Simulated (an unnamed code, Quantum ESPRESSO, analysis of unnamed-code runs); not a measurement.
# Migration in Al2ZnS4 (Fd-3m): V_S hop (3.3 Å), charge +2 (Quantum ESPRESSO)

How high is the barrier when S changes place in Al2ZnS4 (Fd-3m)? The case: V_S hop (3.3 Å), charge +2, in a cell of 56 host atoms with 1 S taken out.

Program: Quantum ESPRESSO 7.5. Level of theory: Quantum ESPRESSO plane-wave DFT, PBEsol, GBRV 1.5 PBEsol potentials; nudged elastic band between two relaxed defect structures at fixed charge in a uniform background. Results are calculated unless marked as measured.

## (1) The structure

The cell holds 55 atoms: 16 Al, 8 Zn and 31 S. Cell: a = 9.974 Å, b = 9.974 Å, c = 9.974 Å, α = 90.0°, β = 90.0°, γ = 90.0°. It derives from Al2ZnS4 (space group Fd-3m). Nearest the centre at fractional (0.500, 0.616, 0.500): S55 at 1.55 Å, Al12 at 1.99 Å, Al6 at 1.99 Å, S32 at 2.76 Å, S50 at 2.77 Å, Al15 at 2.98 Å, S29 at 3.08 Å, S43 at 3.08 Å. The cell carries charge +2.

The cell's shortest repeat is 10.0 Å.

## (2) Relaxation of the start point, charge +2

The ends come first: from an unrelaxed start the top is counted from too high an energy, and the barrier comes out too low. Quantum ESPRESSO starts from the structure that the unnamed code relaxed. The charge of +2 is set by the electron count, and a uniform background keeps the cell neutral.

pw.in

```
&CONTROL
  calculation = 'relax'
  prefix = 'pwscf'
  outdir = './tmp'
  pseudo_dir = './pseudo'
  tprnfor = .true.
  disk_io = 'low'
  nstep = 70
  forc_conv_thr = 0.00078
  etot_conv_thr = 0.0001
/
&SYSTEM
  ibrav = 0
  nat = 55
  ntyp = 3
  ecutwfc = 40
  ecutrho = 324
  nbnd = 200
  occupations = 'fixed'
  tot_charge = 2
  nosym = .true.
/
&ELECTRONS
  conv_thr = 6d-08
  electron_maxstep = 100
  mixing_beta = 0.5
/
&IONS
  ion_dynamics = 'bfgs'
/
ATOMIC_SPECIES
Al    26.9815 al_pbesol_v1.uspp.F.UPF
Zn    65.3800 zn_pbesol_v1.uspp.F.UPF
S     32.0600 s_pbesol_v1.4.uspp.F.UPF
CELL_PARAMETERS angstrom
   9.9740448050    0.0000000000    0.0000000000
   0.0000000000    9.9740448050    0.0000000000
   0.0000000000    0.0000000000    9.9740448050
ATOMIC_POSITIONS crystal
Al     0.3770161998    0.3427424498    0.6230172497
Al     0.3751858398    0.8786678596    0.1258727599
Al     0.8745862696    0.3749748098    0.1253979299
Al     0.8740568296    0.8784500596    0.6249661797
Al     0.3752039498    0.1259159099    0.8786349896
Al     0.3770168998    0.6230368897    0.3427214298
Al     0.8745765896    0.1254279799    0.3749507798
Al     0.8740409696    0.6249966097    0.8784037396
Al     0.1215322099    0.1256712199    0.6247880597
Al     0.1215053399    0.6248187197    0.1256356099
Al     0.6250364497    0.1255832199    0.1255586999
Al     0.6570560897    0.6231070697    0.6230696897
Al     0.1243082899    0.3706691098    0.8757134496
Al     0.1243221899    0.8757730396    0.3706317798
Al     0.6248725597    0.3750705098    0.3750163998
Al     0.6294617597    0.8760692996    0.8760234296
Zn     0.2479891599    0.2526525599    0.2526219199
Zn     0.2123038499    0.7890729796    0.7890291396
Zn     0.7489583896    0.2524314799    0.7527603196
Zn     0.7489649396    0.7528118496    0.2523812499
Zn    -0.0025123100    0.0014743800    0.0014409600
Zn     0.0060955500    0.4937414698    0.4937080298
Zn     0.5052464897   -0.0071685400    0.4939168298
Zn     0.5052347597    0.4939485798   -0.0071844200
S      0.3834953898    0.1193455899    0.1193033699
S      0.8808253096    0.1188706999    0.6163476097
S      0.8808099496    0.6163852097    0.1188300199
S      0.3656376198    0.3666653398    0.8597405396
S      0.3656431898    0.8597771096    0.3666343898
S      0.8646133696    0.3661548798    0.3661209998
S      0.8674703596    0.8654445496    0.8654154096
S      0.3824655298    0.3904200698    0.3903955198
S      0.3868146898    0.8872296296    0.8871947696
S      0.8844117896    0.3853361498    0.8843397996
S      0.8844088796    0.8843805396    0.3852971398
S      0.3658908998    0.1166388199    0.6338497697
S      0.3658940798    0.6338717097    0.1166335999
S      0.8656174496    0.1347938399    0.1347685199
S      0.8833215896    0.6341791097    0.6341488297
S      0.1401780599    0.3669778098    0.6344045497
S      0.1343616799    0.8657158796    0.1324717299
S      0.6334867697    0.3669322898    0.1352162099
S      0.6330872997    0.8601740496    0.6345944997
S      0.1343736599    0.1324928999    0.8656798296
S      0.1401837799    0.6344439997    0.3669420098
S      0.6334889397    0.1352533899    0.3668867398
S      0.6330807697    0.6346215697    0.8601369896
S      0.1159572899    0.3847295598    0.1157352899
S      0.1132401999    0.8860739796    0.6140020097
S      0.6102759697    0.3896283798    0.6176982697
S      0.6152156097    0.8840971296    0.1160907499
S      0.1159504199    0.1157821199    0.3847070898
S      0.1132329999    0.6140307497    0.8860406796
S      0.6152181197    0.1161344599    0.8840663696
S      0.6102754797    0.6177479597    0.3896075698
K_POINTS crystal
1
0.25 0.25 0.25 1.0
```

Command:

```console
$ OMP_NUM_THREADS=1 mpirun -n 16 pw.x -in pw.in > pw.out
```

Output:

```text
[shortened: banners, details of potentials and solvers, and blank lines are left out]
     one sub-group per band group will be used
     scalapack distributed-memory algorithm (size of sub-group:  2*  2 procs)
     bravais-lattice index     =            0
     lattice parameter (alat)  =      18.8482  a.u.
     unit-cell volume          =    6695.9245 (a.u.)^3
     number of atoms/cell      =           55
     number of atomic types    =            3
     number of electrons       =       392.00
     number of Kohn-Sham states=          200
     kinetic-energy cutoff     =      40.0000  Ry
     charge density cutoff     =     324.0000  Ry
     scf convergence threshold =      6.0E-08
     mixing beta               =       0.5000
     number of iterations used =            8  plain     mixing
     energy convergence thresh.=      1.0E-04
     force convergence thresh. =      7.8E-04
     Exchange-correlation= SLA  PW   PSX  PSC
                           (   1   4  10   8   0   0   0)
     nstep                     =           70
     crystal axes: (cart. coord. in units of alat)
               a(1) = (   1.000000   0.000000   0.000000 )
               a(2) = (   0.000000   1.000000   0.000000 )
               a(3) = (   0.000000   0.000000   1.000000 )
     PseudoPot. # 1 for Al read from file:
     al_pbesol_v1.uspp.F.UPF
     Pseudo is Ultrasoft + core correction, Zval =  3.0
[...]
PseudoPot. # 2 for Zn read from file:
     zn_pbesol_v1.uspp.F.UPF
     Pseudo is Ultrasoft, Zval = 20.0
[...]
PseudoPot. # 3 for S  read from file:
     s_pbesol_v1.4.uspp.F.UPF
     Pseudo is Ultrasoft + core correction, Zval =  6.0
[...]
atomic species   valence    mass     pseudopotential
     Al                3.00    26.98150     Al( 1.00)
     Zn               20.00    65.38000     Zn( 1.00)
     S                 6.00    32.06000     S ( 1.00)
     No symmetry found
     site n.     atom                  positions (alat units)
         1        Al     tau(   1) = (   0.3770162   0.3427424   0.6230172  )
         2        Al     tau(   2) = (   0.3751858   0.8786679   0.1258728  )
         3        Al     tau(   3) = (   0.8745863   0.3749748   0.1253979  )
         4        Al     tau(   4) = (   0.8740568   0.8784501   0.6249662  )
         5        Al     tau(   5) = (   0.3752039   0.1259159   0.8786350  )
         6        Al     tau(   6) = (   0.3770169   0.6230369   0.3427214  )
         7        Al     tau(   7) = (   0.8745766   0.1254280   0.3749508  )
         8        Al     tau(   8) = (   0.8740410   0.6249966   0.8784037  )
[...]
number of k points=     1
                       cart. coord. in units 2pi/alat
        k(    1) = (   0.2500000   0.2500000   0.2500000), wk =   2.0000000
     Dense  grid:   659439 G-vectors     FFT dimensions: ( 108, 108, 108)
     Smooth grid:   228487 G-vectors     FFT dimensions: (  75,  75,  75)
     starting charge     393.9602, renormalised to     392.0000
     Self-consistent Calculation
     iteration #  1     ecut=    40.00 Ry     beta= 0.50
     total energy              =   -4545.70742772 Ry
     estimated scf accuracy    <       2.26485956 Ry
     iteration #  2     ecut=    40.00 Ry     beta= 0.50
     total energy              =   -4546.12816678 Ry
     estimated scf accuracy    <       0.19499261 Ry
     iteration #  3     ecut=    40.00 Ry     beta= 0.50
     total energy              =   -4546.16067541 Ry
     estimated scf accuracy    <       0.07204201 Ry
[...]
estimated scf accuracy    <       0.00000617 Ry
     iteration # 11     ecut=    40.00 Ry     beta= 0.50
     total energy              =   -4546.17150286 Ry
     estimated scf accuracy    <       0.00000023 Ry
     iteration # 12     ecut=    40.00 Ry     beta= 0.50
     total energy              =   -4546.17150284 Ry
     estimated scf accuracy    <       0.00000011 Ry
     iteration # 13     ecut=    40.00 Ry     beta= 0.50
     End of self-consistent calculation
          k = 0.2500 0.2500 0.2500 ( 28600 PWs)   bands (ev):
  -118.6809-118.3010-118.3009-118.2991-118.2599-118.2519-118.2518-118.2240
   -73.0758 -72.9780 -72.9711 -72.6350 -72.6350 -72.6315 -72.6314 -72.6312
   -72.6262 -72.6243 -72.6213 -72.6212 -72.5980 -72.5860 -72.5859 -72.5844
   -72.5822 -72.5789 -72.5788 -72.5749 -72.5749 -72.5552 -72.5508 -72.5497
    -7.4268  -7.0895  -7.0790  -7.0053  -6.5992  -6.5821  -6.5413  -6.2402
    -6.0393  -6.0235  -5.9443  -5.8499  -5.7467  -5.7163  -5.6768  -5.6261
    -5.6036  -5.5775  -5.5484  -5.5143  -5.4304  -5.3941  -5.3632  -5.2916
    -5.2847  -5.2226  -5.2153  -5.1744  -5.1692  -5.1588  -5.1435  -0.3577
    -0.3418  -0.3317  -0.1421  -0.1296  -0.1260  -0.1023  -0.0775  -0.0589
[...]
highest occupied, lowest unoccupied level (ev):     6.2026    8.8310
!    total energy              =   -4546.17150286 Ry
     estimated scf accuracy    <          4.5E-09 Ry
     The total energy is the sum of the following terms:
     one-electron contribution =   -4159.94608326 Ry
     hartree contribution      =    2227.71241197 Ry
     xc contribution           =    -662.26931119 Ry
     ewald contribution        =   -1951.66852037 Ry
     convergence has been achieved in  13 iterations
     Forces acting on atoms (cartesian axes, Ry/au):
     atom    1 type  1   force =     0.00008512   -0.00009602   -0.00009540
     atom    2 type  1   force =     0.00007271    0.00010516    0.00003579
     atom    3 type  1   force =     0.00005294    0.00000271   -0.00000696
     atom    4 type  1   force =     0.00003916    0.00000658   -0.00002978
     atom    5 type  1   force =     0.00002841    0.00000995    0.00011127
     atom    6 type  1   force =     0.00006935   -0.00005902   -0.00006907
     atom    7 type  1   force =     0.00005800    0.00000966   -0.00001192
     atom    8 type  1   force =     0.00006567   -0.00002826    0.00003347
[...]
Total force =     0.002452     Total SCF correction =     0.000215
     BFGS Geometry Optimization
     Energy error            =      6.0E-06 Ry
     Gradient error          =      5.4E-04 Ry/Bohr
     bfgs converged in   1 scf cycles and   0 bfgs steps
     (criteria: energy <  1.0E-04 Ry, force <  7.8E-04 Ry/Bohr)
     End of BFGS Geometry Optimization
     Final energy             =   -4546.1715028574 Ry
Begin final coordinates
ATOMIC_POSITIONS (crystal)
Al               0.3770161998        0.3427424498        0.6230172497
Al               0.3751858398        0.8786678596        0.1258727599
Al               0.8745862696        0.3749748098        0.1253979299
Al               0.8740568296        0.8784500596        0.6249661797
Al               0.3752039498        0.1259159099        0.8786349896
Al               0.3770168998        0.6230368897        0.3427214298
Al               0.8745765896        0.1254279799        0.3749507798
Al               0.8740409696        0.6249966097        0.8784037396
[...]
End final coordinates
   JOB DONE.
```

Elapsed: 83 s, on 16 MPI ranks of Arm Neoverse N1, shared host; peak memory 4.2 GiB.

No atom moved by 0.005 Å in the relaxation.

Neighbours of S55 at the end:

| atom | distance (Å) |
| --- | --- |
| Zn20 | 2.367 |
| Al6 | 2.374 |
| Al12 | 2.375 |
| Al15 | 2.429 |
| S32 | 3.210 |
| S50 | 3.218 |
| S29 | 3.440 |
| S43 | 3.445 |

Read from the output:

```
highest filled level                                                                              : 6.203 eV
lowest empty level                                                                                : 8.831 eV
r.m.s. move of the farther half of the atoms                                                      : 0.05152 Å
largest move from the ideal geometry of this structure, a common shift of the far atoms taken out : 0.6649 Å
```

The forces met the threshold at once, with a largest force component of 0.014 eV/Å, so no atom was moved.

[end of part 1 of 2]

[Logs are printed without paths, hosts, clocks, repeated set-up lines and the standing remarks that a program may print on its own settings, such as how far it seeks lower states.]

[Hosts, paths, dates, database ids (printed as entryN), source tags and the programs' standing remarks are cut or masked in the printed files.]
